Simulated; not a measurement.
# How Ca3TiS (model structure) absorbs and reflects light

What colour and refractive index does Ca3TiS (model structure) have at this level of theory? The cell was made here by substitution or stacking, whether or not such a phase is known. It was built so: All O replaced by S and Sn replaced by Ti in the Pm-3m structure of Ca3SnO.

Program: an electronic-structure code. Level of theory: DFT, PBE, plane-wave PAW, default files, scalar-relativistic, independent-particle optical response without local fields. Results are calculated unless marked as measured.

## Step 1: Starting point

It takes space group Pm-3m (No. 221, cubic). Conventional cell: a = 5.190 Å, b = 5.190 Å, c = 5.190 Å, α = 90.00°, β = 90.00°, γ = 90.00°. Nearest to Ti lie 12 Ca at 3.67 Å. Nearest to Ca lie 2 S at 2.60 Å. Nearest to S lie 6 Ca at 2.60 Å. All O replaced by S and Sn replaced by Ti in the Pm-3m structure of Ca3SnO. Farther neighbours and most contacts between anions are not listed.

## Step 2: Relaxation

The structure was built or cut out here, so it is relaxed before any spectrum is computed.

This step: DFT, PBE, plane-wave PAW, default files, scalar-relativistic, relaxation.

input.yaml

```yaml
crystal:
  lattice:
    - [5.19012005, 0.0, 0.0]
    - [0.0, 5.19012005, 0.0]
    - [0.0, 0.0, 5.19012005]
  atoms:
    - { symbol: Ti, position: [0.0, 0.0, 0.0] }
    - { symbol: Ca, position: [0.5, 0.5, 0.0] }
    - { symbol: Ca, position: [0.5, 0.0, 0.5] }
    - { symbol: Ca, position: [0.0, 0.5, 0.5] }
    - { symbol: S, position: [0.5, 0.5, 0.5] }
kpoints:
  mp_grid: { grid: [5, 5, 5] }
scf:
  occupations: { method: fermi_dirac, width: 0.05 }
hamiltonian:
  xc: pbe
  pseudopotentials: { kind: paw }
output:
  forces: true
  stress: true
relax:
  f_tol: 0.02
  max_steps: 50
  cell: {}
```

On the command line:

```sh
$ dft run input.yaml --threads 2 --pin off --max-ram 5120MiB --backend cpu --events-out ev --progress --plain --runs-dir out
```

Numbers of over 12 decimals in the logs are rounded to 6 here.

What it wrote:

```text
Engine: dft, aarch64-unknown-linux-gnu
Pseudopotentials: kind: paw
Pseudopotential: Ti, paw, valence charge 12, recommended cutoff 420 eV (normal), Ti.paw
Pseudopotential: Ca, paw, valence charge 10, recommended cutoff 420 eV (normal), Ca.paw
Pseudopotential: S, paw, valence charge 6, recommended cutoff 420 eV (normal), S.paw
Functional definition: PBE
  parameter kappa = 0.804
  parameter beta = 0.066725
  exchange = pbe_x(kappa = kappa, mu = beta*pi^2/3)
  correlation = pbe_c(beta = beta)
Crystal: 5 atoms, lattice volume = 139.808 Å³
Basis set: ecut = 420 eV, 2777 PW (Γ), exchange–correlation on 72×72×72 points (8 copies of the dense FFT grid, shifted against one another)
Bands: 29, of which v1, the nominal top of the filled ones, is band 24 counted from 1 (23 counted from 0)
Symmetry: 48 space group operations
Space group: Pm-3m (ITA 221), of the structure as read, at distance tolerance 5.2e-5 Å
k-points: 10 of 125
Non-local potential: Ti, projectors of the file, l = 0: 3, l = 1: 2, l = 2: 3, l = 3: 1
Non-local potential: Ca, projectors of the file, l = 0: 3, l = 1: 2, l = 2: 2
Non-local potential: S, projectors of the file, l = 0: 2, l = 1: 2, l = 2: 2
PAW form: soft (Blöchl's): semilocal exchange-correlation on the pseudo side does not see the compensation charge
PAW one-centre angular grid: Ti, 590 points (default); XC on 64 Gauss nodes
PAW one-centre angular grid: Ca, 110 points (default); XC on 64 Gauss nodes
PAW one-centre angular grid: S, 110 points (default); XC on 64 Gauss nodes
Initial density: superposition of atomic densities (neutral atoms: chi_scale 0, normalization atom), corrected by the library's trained network
Initial wavefunctions: pseudopotential atomic-orbital guess
Functional: x = pbe(κ = 0.804, μ = 0.219515), c = pbe(β = 0.066725)
SCF iter   1: F=—  HF=-8853.130369 eV  |F-HF|=—  |Δ(HF+E_count)|=         —  Δρ=9.98e-3  dr2=1.66e-1  ethr=1.77e-3  ⟨swp⟩=7.2  Hψ=1473  notcnv=0
preconditioner: auto → Kerker (q_TF=auto, 2.283 Å⁻¹)  [metal: Δε(μ)=0.029 eV  Ē_g=2.897 eV  σ=0.050 eV  W_gap=0.14  n_scr=26 (ndim 8)  ℏωp=11.8 eV  f_vac=0.000  D(μ)=16.87/eV (n_scr^D=250)]
SCF iter   2: F=—  HF=-8853.120903 eV  |F-HF|=—  |Δ(HF+E_count)|=   9.47e-3  Δρ=5.41e-3  dr2=4.78e-2  ethr=3.46e-4  ⟨swp⟩=1.5  Hψ=377  notcnv=0
SCF iter   3: F=—  HF=-8853.117317 eV  |F-HF|=—  |Δ(HF+E_count)|=   3.59e-3  Δρ=1.30e-3  dr2=5.84e-3  ethr=9.96e-5  ⟨swp⟩=2.0  Hψ=357  notcnv=0
SCF iter   4: F=—  HF=-8853.116148 eV  |F-HF|=—  |Δ(HF+E_count)|=   1.17e-3  Δρ=4.31e-4  dr2=4.03e-4  ethr=1.22e-5  ⟨swp⟩=2.0  Hψ=367  notcnv=0
SCF iter   5: F=—  HF=-8853.116058 eV  |F-HF|=—  |Δ(HF+E_count)|=   9.02e-5  Δρ=1.72e-4  dr2=3.53e-5  ethr=8.41e-7  ⟨swp⟩=2.0  Hψ=352  notcnv=0
SCF iter   6: F=—  HF=-8853.115833 eV  |F-HF|=—  |Δ(HF+E_count)|=   2.25e-4  Δρ=3.26e-5  dr2=3.81e-6  ethr=7.36e-8  ⟨swp⟩=2.2  Hψ=420  notcnv=0
SCF iter   7: F=—  HF=-8853.115833 eV  |F-HF|=—  |Δ(HF+E_count)|=   1.87e-7  Δρ=1.06e-5  dr2=2.03e-7  ethr=7.94e-9  ⟨swp⟩=2.0  Hψ=365  notcnv=0
SCF iter   8: F=-8853.115833 eV  HF=-8853.115833 eV  |F-HF|=6.04e-9  |Δ(HF+E_count)|=   2.07e-8  Δρ=3.43e-6  dr2=2.09e-8  ethr=2.08e-10  ⟨swp⟩=4.1  Hψ=993  notcnv=0
SCF 1 converged in 8 iterations: F = -8853.115833 eV  dr2 = 2.09e-8
  greatest PAW one-centre occupation: 0.999 electrons in one spin orbital (limit 2), on the Ti atom at site 0 (counted from 0), in its partial waves of l = 0
relax step   1: F+E_penalty+E_count = -8853.11583293 eV  Δ(F+E_penalty+E_count) = +0.000e0 eV  max|allowed force component| = 2.601e-29 eV/Å  Δτ_max = 0.0000 Å  P = +5.220 GPa  Ω = 139.808 Å³  (8 SCF iters, dr2 threshold 1.00e-7 eV, accepted)
Crystal: 5 atoms, lattice volume = 157.355 Å³
Basis set: ecut = 420 eV, 3071 PW (Γ), exchange–correlation on 72×72×72 points (8 copies of the dense FFT grid, shifted against one another)
Initial density: handed on by an earlier stage of this run
Initial wavefunctions: those handed on with the density
iter 1 solved again at ethr=1.90e-3 eV; its pass at ethr=3.10e-3 eV (dr2=9.11e-1 eV) is discarded
SCF iter   1: F=—  HF=-8853.440090 eV  |F-HF|=—  |Δ(HF+E_count)|=         —  Δρ=1.61e-2  dr2=9.38e-1  ethr=1.90e-3  ⟨swp⟩=1.0  Hψ=1584  notcnv=0
preconditioner: auto → Kerker (q_TF=auto, 2.238 Å⁻¹)  [metal: Δε(μ)=0.021 eV  Ē_g=2.743 eV  σ=0.050 eV  W_gap=0.10  n_scr=26 (ndim 8)  ℏωp=11.1 eV  f_vac=0.000  D(μ)=20.22/eV (n_scr^D=304)]
SCF iter   2: F=—  HF=-8853.393167 eV  |F-HF|=—  |Δ(HF+E_count)|=   4.69e-2  Δρ=6.50e-3  dr2=1.80e-1  ethr=1.90e-3  ⟨swp⟩=2.0  Hψ=322  notcnv=0
SCF iter   3: F=—  HF=-8853.380817 eV  |F-HF|=—  |Δ(HF+E_count)|=   1.23e-2  Δρ=9.67e-4  dr2=5.25e-3  ethr=3.75e-4  ⟨swp⟩=2.0  Hψ=352  notcnv=0
SCF iter   4: F=—  HF=-8853.380355 eV  |F-HF|=—  |Δ(HF+E_count)|=   4.62e-4  Δρ=5.37e-4  dr2=9.01e-4  ethr=1.09e-5  ⟨swp⟩=2.0  Hψ=341  notcnv=0
SCF iter   5: F=—  HF=-8853.380284 eV  |F-HF|=—  |Δ(HF+E_count)|=   7.10e-5  Δρ=7.69e-5  dr2=2.46e-5  ethr=1.88e-6  ⟨swp⟩=2.0  Hψ=332  notcnv=0
SCF iter   6: F=—  HF=-8853.380053 eV  |F-HF|=—  |Δ(HF+E_count)|=   2.31e-4  Δρ=2.24e-5  dr2=1.01e-6  ethr=5.12e-8  ⟨swp⟩=2.2  Hψ=489  notcnv=0
SCF iter   7: F=-8853.380053 eV  HF=-8853.380053 eV  |F-HF|=6.13e-8  |Δ(HF+E_count)|=   2.81e-7  Δρ=4.95e-6  dr2=1.14e-7  ethr=1.04e-9  ⟨swp⟩=4.0  Hψ=938  notcnv=0
SCF 2 converged in 7 iterations: F = -8853.380053 eV  dr2 = 1.14e-7
relax step   2: F+E_penalty+E_count = -8853.38005308 eV  Δ(F+E_penalty+E_count) = -2.642e-1 eV  max|allowed force component| = 6.153e-30 eV/Å  Δτ_max = 0.0000 Å  P = +0.082 GPa  Ω = 157.355 Å³  energy of the carried Pulay correction = -6.568e-4 eV  (7 SCF iters, dr2 threshold 5.00e-7 eV, accepted)
Crystal: 5 atoms, lattice volume = 157.668 Å³
iter 1 solved again at ethr=3.73e-7 eV; its pass at ethr=3.10e-3 eV (dr2=1.79e-4 eV) is discarded
SCF iter   1: F=—  HF=-8853.380371 eV  |F-HF|=—  |Δ(HF+E_count)|=         —  Δρ=2.41e-4  dr2=2.16e-4  ethr=3.73e-7  ⟨swp⟩=2.3  Hψ=1476  notcnv=0
preconditioner: auto → Kerker (q_TF=auto, 2.238 Å⁻¹)  [metal: Δε(μ)=0.020 eV  Ē_g=2.837 eV  σ=0.050 eV  W_gap=0.10  n_scr=26 (ndim 8)  ℏωp=11.1 eV  f_vac=0.000  D(μ)=18.21/eV (n_scr^D=250)]
SCF iter   2: F=—  HF=-8853.380359 eV  |F-HF|=—  |Δ(HF+E_count)|=   1.27e-5  Δρ=8.00e-5  dr2=2.93e-5  ethr=3.73e-7  ⟨swp⟩=2.0  Hψ=312  notcnv=0
SCF iter   3: F=—  HF=-8853.380133 eV  |F-HF|=—  |Δ(HF+E_count)|=   2.25e-4  Δρ=1.75e-5  dr2=9.23e-7  ethr=6.10e-8  ⟨swp⟩=2.1  Hψ=376  notcnv=0
SCF iter   4: F=—  HF=-8853.380134 eV  |F-HF|=—  |Δ(HF+E_count)|=   3.07e-7  Δρ=4.81e-6  dr2=7.98e-8  ethr=1.92e-9  ⟨swp⟩=2.1  Hψ=371  notcnv=0
iter 5 did not close the SCF: its close was put off for the readings that it lacked (scf_convergence_deferred on its scf_iter line)
SCF iter   5: F=-8853.380134 eV  HF=-8853.380134 eV  |F-HF|=2.29e-9  |Δ(HF+E_count)|=   7.61e-9  Δρ=1.34e-6  dr2=6.03e-9  ethr=1.66e-10  ⟨swp⟩=3.1  Hψ=542  notcnv=0
SCF iter   6: F=-8853.380134 eV  HF=-8853.380134 eV  |F-HF|=4.37e-11  |Δ(HF+E_count)|=  3.80e-10  Δρ=4.81e-7  dr2=4.87e-10  ethr=1.26e-11  ⟨swp⟩=2.2  Hψ=934  notcnv=0
SCF 3 converged in 6 iterations: F = -8853.380134 eV  dr2 = 4.87e-10
relax step   3: F+E_penalty+E_count = -8853.38013356 eV  Δ(F+E_penalty+E_count) = -8.048e-5 eV  max|allowed force component| = 1.057e-29 eV/Å  Δτ_max = 0.0000 Å  P = +0.012 GPa  Ω = 157.668 Å³  energy of the carried Pulay correction = -6.679e-4 eV  (6 SCF iters, dr2 threshold 1.66e-8 eV, accepted)
Basis set: ecut = 420 eV, 3071 PW (Γ), exchange–correlation on 80×80×80 points (8 copies of the dense FFT grid, shifted against one another)
Initial wavefunctions: pseudopotential atomic-orbital guess (no wavefunctions were taken with the density)
iter 1 solved again at ethr=3.28e-6 eV; its pass at ethr=3.10e-3 eV (dr2=1.58e-3 eV) is discarded
SCF iter   1: F=—  HF=-8853.380695 eV  |F-HF|=—  |Δ(HF+E_count)|=         —  Δρ=1.87e-4  dr2=3.06e-6  ethr=3.28e-6  ⟨swp⟩=2.8  Hψ=1955  notcnv=0
eigensolver tolerance schedule: the retry pair's looser diagonalisation over-reported the residual by 513.35 of it (diagonalisation noise at 1.19 of the residual, at the tolerance the schedule requests for it); recorded, not acted on — ethr = c·dr2/N_el stays at c = 1.0e-1
preconditioner: auto → Kerker (q_TF=auto, 2.238 Å⁻¹)  [metal: Δε(μ)=0.021 eV  Ē_g=2.839 eV  σ=0.050 eV  W_gap=0.10  n_scr=26 (ndim 8)  ℏωp=11.1 eV  f_vac=0.000  D(μ)=18.19/eV (n_scr^D=250)]
SCF iter   2: F=—  HF=-8853.380989 eV  |F-HF|=—  |Δ(HF+E_count)|=   2.94e-4  Δρ=9.53e-5  dr2=8.73e-7  ethr=6.38e-9  ⟨swp⟩=2.5  Hψ=547  notcnv=0
SCF iter   3: F=—  HF=-8853.381073 eV  |F-HF|=—  |Δ(HF+E_count)|=   8.42e-5  Δρ=1.89e-5  dr2=5.78e-8  ethr=1.82e-9  ⟨swp⟩=2.0  Hψ=532  notcnv=0
SCF iter   4: F=—  HF=-8853.381077 eV  |F-HF|=—  |Δ(HF+E_count)|=   3.17e-6  Δρ=8.54e-7  dr2=4.97e-10  ethr=1.20e-10  ⟨swp⟩=2.0  Hψ=316  notcnv=0
SCF iter   5: F=—  HF=-8853.381077 eV  |F-HF|=—  |Δ(HF+E_count)|=   4.12e-9  Δρ=1.79e-7  dr2=1.57e-10  ethr=1.04e-12  ⟨swp⟩=2.0  Hψ=383  notcnv=0
SCF iter   6: F=-8853.381077 eV  HF=-8853.381077 eV  |F-HF|=9.09e-12  |Δ(HF+E_count)|=  1.82e-12  Δρ=5.32e-8  dr2=1.43e-11  ethr=1.00e-12  ⟨swp⟩=4.0  Hψ=931  notcnv=0
SCF 4 converged in 6 iterations: F = -8853.381077 eV  dr2 = 1.43e-11
relax step   4: F+E_penalty+E_count = -8853.38107654 eV  Δ(F+E_penalty+E_count) = -9.430e-4 eV  max|allowed force component| = 6.127e-30 eV/Å  Δτ_max = 0.0000 Å  P = +0.022 GPa  Ω = 157.668 Å³  stress off target by 2.19e-2 GPa  SCF on the basis re-selected at this cell (its energy is not comparable with the rows above)  (6 SCF iters)
basis re-selected at this cell: Δ(F+E_penalty+E_count) = -9.430e-4 eV, ΔP = +0.010 GPa vs the last step (what re-selecting the basis moved, of the pressure what is left beyond the Pulay correction that the steps carried, after the strain that the cell walked since its last selection, with what the two solves' SCF thresholds leave and, on support functions, any second-order correction that the steps lacked; it is no measure of the basis error at this ecutwfc). The dense FFT grid was sized anew with the basis: this SCF ran on 40×40×40 points, the steps before it on 36×36×36, so part of this shift can come from that change (see relax.cell in the input reference). [rest of the remark cut]
SCF converged after 6 iterations
Free energy (F): -8853.381077 eV
Harris-Foulkes:  -8853.381077 eV  (|F-HF|=9.09e-12)
Internal energy: -8853.241347 eV  (E = F + TS)
E sigma→0 (E₀):  -8853.311212 eV
Entropy (-TS):   -0.139730 eV (-27.946 meV/atom)
Fermi energy:    6.244839 eV
--- Per-component energies (eV) ---
  E_band       = -730.356600
  E_kinetic    = 1208.532583
  E_local      = -3771.664323  (includes V_loc(G=0)·N_el)
  E_nonlocal   = 230.836659
  E_hartree    = 1345.018525
  E_xc         = -602.586285
  E_vxc        = -717.885574  (∫ρ·V_xc dr)
  E_paw        = -4223.640687  (= ΣΔE_a)
  E_vpaw       = -370.213065  (= ΣTr[D̂ρ^β])
  E_aug_tail   = 0.000109  (compensation charges beyond the density's cutoff)
  E_ewald      = -3039.737928
  E_smearing   = -0.139730  (= −TS)
  E_closure    = -0.000000  (closes the sum)
  Σ components = -8853.381077   (vs F -8853.381077, Δ=0.00e0)
--- Forces (eV/Å), atoms counted from 1 ---
  atom   1  Ti    -0.00000000     0.00000000    -0.00000000
  atom   2  Ca    -0.00000000    -0.00000000     0.00000000
  atom   3  Ca    -0.00000000     0.00000000     0.00000000
  atom   4  Ca     0.00000000    -0.00000000     0.00000000
  atom   5  S      0.00000000     0.00000000     0.00000000
  max |Σ_I F_I| component: 1.67e-29 eV/Å
--- Stress (GPa, compression-positive) ---
        0.021879       0.000000      -0.000000
        0.000000       0.021879       0.000000
       -0.000000       0.000000       0.021879
  P = ⅓ Tr σ = 0.0219 GPa (0.219 kbar)
--- Relaxed structure (3 steps of the walk, 3 accepted, 1 SCFs on fresh bases) ---
  F+E_penalty+E_count = -8853.38107654 eV   max|allowed force component| = 6.127e-30 eV/Å   (the final SCF, on the basis selected at the relaxed cell)
  cell:  # Å, volume = 157.6684 Å³
    - [5.402336, 0, 0]
    - [0, 5.402336, 0.0]
    - [0, 0.0, 5.402336]
  atoms:
    - { symbol: Ti, position: [0, 0, 0] }
    - { symbol: Ca, position: [0.5, 0.5, 0] }
    - { symbol: Ca, position: [0.5, 0, 0.5] }
    - { symbol: Ca, position: [0, 0.5, 0.5] }
    - { symbol: S, position: [0.5, 0.5, 0.5] }
```

Wall time 4.6 s (2 threads of Arm Neoverse V2, shared host); peak memory 0.42 GiB; 8.8 s of CPU time.

The steps of the relaxation:

```
step  energy less that of the first step (eV)  largest force component (eV/Å)  pressure (GPa)  volume (Å³)
   1                                   0.0000                          0.0000            5.22       139.81
   2                                  -0.2642                          0.0000            0.08       157.35
   3                                  -0.2643                          0.0000            0.01       157.67
  4*                                  -0.2652                          0.0000            0.02       157.67
```

Relaxation steps marked * repeat the geometry before them on a plane-wave basis chosen anew for their cell, so energy and pressure can jump there.

The run keeps the 48 symmetry operations that it works with, so distortions that break them were not tested.

```
conventional cell, symmetrised  before  after   change
                         a (Å)   5.190  5.402   +4.1 %
                         b (Å)   5.190  5.402   +4.1 %
                         c (Å)   5.190  5.402   +4.1 %
              volume (Å³/atom)   27.96  31.53  +12.8 %
```

The relaxation ends with a pressure of 0.02 GPa.

## Step 3: Ground state and bands

The self-consistent density comes first; it also tells whether there is a gap, which decides the occupations and the need for a Drude term.

This step: DFT, PBE, plane-wave PAW, default files, scalar-relativistic, ground state.

input.yaml

```yaml
crystal:
  lattice:
    - [5.402335517, 0.0, 0.0]
    - [0.0, 5.402335517, 0.0]
    - [0.0, 0.0, 5.402335517]
  atoms:
    - { symbol: Ti, position: [0.0, 0.0, 0.0] }
    - { symbol: Ca, position: [0.5, 0.5, 0.0] }
    - { symbol: Ca, position: [0.5, 0.0, 0.5] }
    - { symbol: Ca, position: [0.0, 0.5, 0.5] }
    - { symbol: S, position: [0.5, 0.5, 0.5] }
kpoints:
  mp_grid: { grid: [4, 4, 4] }
  band_path:
    path:
      - [[0.0, 0.0, 0.0], [0.0, 0.5, 0.0], [0.5, 0.5, 0.0], [0.0, 0.0, 0.0], [0.5, 0.5, 0.5], [0.0, 0.5, 0.0]]
      - [[0.5, 0.5, 0.0], [0.5, 0.5, 0.5]]
    npoints: 11
scf:
  occupations: { method: fermi_dirac, width: 0.05 }
  n_extra_bands: 9
hamiltonian:
  xc: pbe
  pseudopotentials: { kind: paw }
output:
  forces: true
  stress: true
  populations: true
  write_bands: true
```

What it wrote:

```text
[...]
Crystal: 5 atoms, lattice volume = 157.668 Å³
Basis set: ecut = 420 eV, 3071 PW (Γ), exchange–correlation on 80×80×80 points (8 copies of the dense FFT grid, shifted against one another)
Bands: 33, of which v1, the nominal top of the filled ones, is band 24 counted from 1 (23 counted from 0)
Symmetry: 48 space group operations
[...]
k-points: 10 of 64
[...]
SCF iter   1: F=—  HF=-8853.383564 eV  |F-HF|=—  |Δ(HF+E_count)|=         —  Δρ=8.99e-3  dr2=1.11e-1  ethr=1.77e-3  ⟨swp⟩=10.3  Hψ=1929  notcnv=0
[...]
SCF iter   8: F=-8853.376107 eV  HF=-8853.376107 eV  |F-HF|=2.66e-8  |Δ(HF+E_count)|=   7.88e-8  Δρ=5.32e-6  dr2=6.69e-8  ethr=2.08e-10  ⟨swp⟩=5.8  Hψ=1494  notcnv=0
SCF 1 converged in 8 iterations: F = -8853.376107 eV  dr2 = 6.69e-8
[...]
NSCF: frozen V_eff on 68 k-points
SCF converged after 8 iterations
Free energy (F): -8853.376107 eV
[...]
Internal energy: -8853.240305 eV  (E = F + TS)
E sigma→0 (E₀):  -8853.308206 eV
Entropy (-TS):   -0.135802 eV (-27.160 meV/atom)
Fermi energy:    6.233085 eV
[...]
--- Stress (GPa, compression-positive) ---
        0.026652       0.000000       0.000000
       -0.000000       0.026652       0.000000
        0.000000       0.000000       0.026652
  P = ⅓ Tr σ = 0.0267 GPa (0.267 kbar)
--- Band table (eV; the first three rows and the last of 10) ---
  k-point 0: bands = [... 20 lower, 2.8679, 5.6118, 5.6118, 6.1315, 6.1315, 6.1315, 7.6143, 7.6143, ... 5 higher]
  k-point 1: bands = [... 20 lower, 3.3992, 5.5502, 5.7858, 6.2541, 6.2798, 6.2798, 7.1105, 7.2488, ... 5 higher]
  k-point 2: bands = [... 20 lower, 4.1967, 4.7971, 5.9831, 6.4180, 6.5438, 6.5438, 6.7290, 6.8489, ... 5 higher]
  k-point 9: bands = [... 20 lower, 4.9027, 6.0787, 6.0787, 6.0787, 6.1509, 6.1509, 6.1509, 6.7338, ... 5 higher]
--- Löwdin populations: 5 sites ---
  site symbol       q [e]
     0     Ti     12.1414
     1     Ca      8.9038
     2     Ca      8.9038
     3     Ca      8.9038
     4      S      7.3838
  spilling = 0.036741 (of n_electrons = 48.000000)
```

It took 5.3 s on 2 threads; peak memory 0.47 GiB; 10 s of CPU time.

Reading the cycles: dr2 is the Hartree energy of the density residual (eV), the measure of convergence; HF is the Harris–Foulkes estimate of the energy, which meets the free energy F at convergence.

Numbers from this step:

| Item | Value |
| --- | --- |
| free energy | -8853.3761 eV |
| Fermi energy | 6.233 eV |
| electrons | 48 |
| symmetry operations | 48 |
| pressure | 0.02665 GPa |
| volume | 157.7 Å³ |
| gap on the path | 0 eV |

There are states at the Fermi level within the smearing, so the occupations stay smeared and the carriers get a Drude term. The cell is left with a pressure of 0.0 GPa after its relaxation.

The electronic bands at the labelled points (eV, zero at the Fermi level; # counts the bands kept):

```
          point     #4     #5     #6     #7     #8     #9    #10   #11
              Γ  -3.37  -0.62  -0.62  -0.10  -0.10  -0.10   1.38  1.38
0.45 of the way  -2.90  -0.65  -0.47   0.00   0.02   0.02   0.98  1.06
              X  -2.04  -1.44  -0.25   0.18   0.31   0.31   0.50  0.62
0.55 of the way  -1.92  -0.99  -0.29   0.10   0.11   0.13   0.29  0.69
              M  -1.78  -0.41  -0.41  -0.31   0.05   0.05   0.25  0.57
0.45 of the way  -2.37  -0.55  -0.46  -0.01   0.11   0.24   0.31  0.74
              Γ  -3.37  -0.62  -0.62  -0.10  -0.10  -0.10   1.38  1.38
0.45 of the way  -2.33  -0.39  -0.39   0.03   0.03   0.03   0.32  0.90
              R  -1.33  -0.15  -0.15  -0.15  -0.08  -0.08  -0.08  0.50
0.45 of the way  -1.75  -0.67  -0.21  -0.05   0.03   0.04   0.25  0.68
              X  -2.04  -1.44  -0.25   0.18   0.31   0.31   0.50  0.62
      jump to M  -1.78  -0.41  -0.41  -0.31   0.05   0.05   0.25  0.57
0.55 of the way  -1.56  -0.30  -0.30  -0.19   0.00   0.00   0.12  0.53
              R  -1.33  -0.15  -0.15  -0.15  -0.08  -0.08  -0.08  0.50
```

(Continued in part 2 of 2.)

[Logs are printed without paths, hosts, clocks, repeated set-up lines and the standing remarks that a program may print on its own settings, such as how far it seeks lower states.]

[Hosts, paths, dates, database ids (printed as entryN), source tags and the programs' standing remarks are cut or masked in the printed files.]
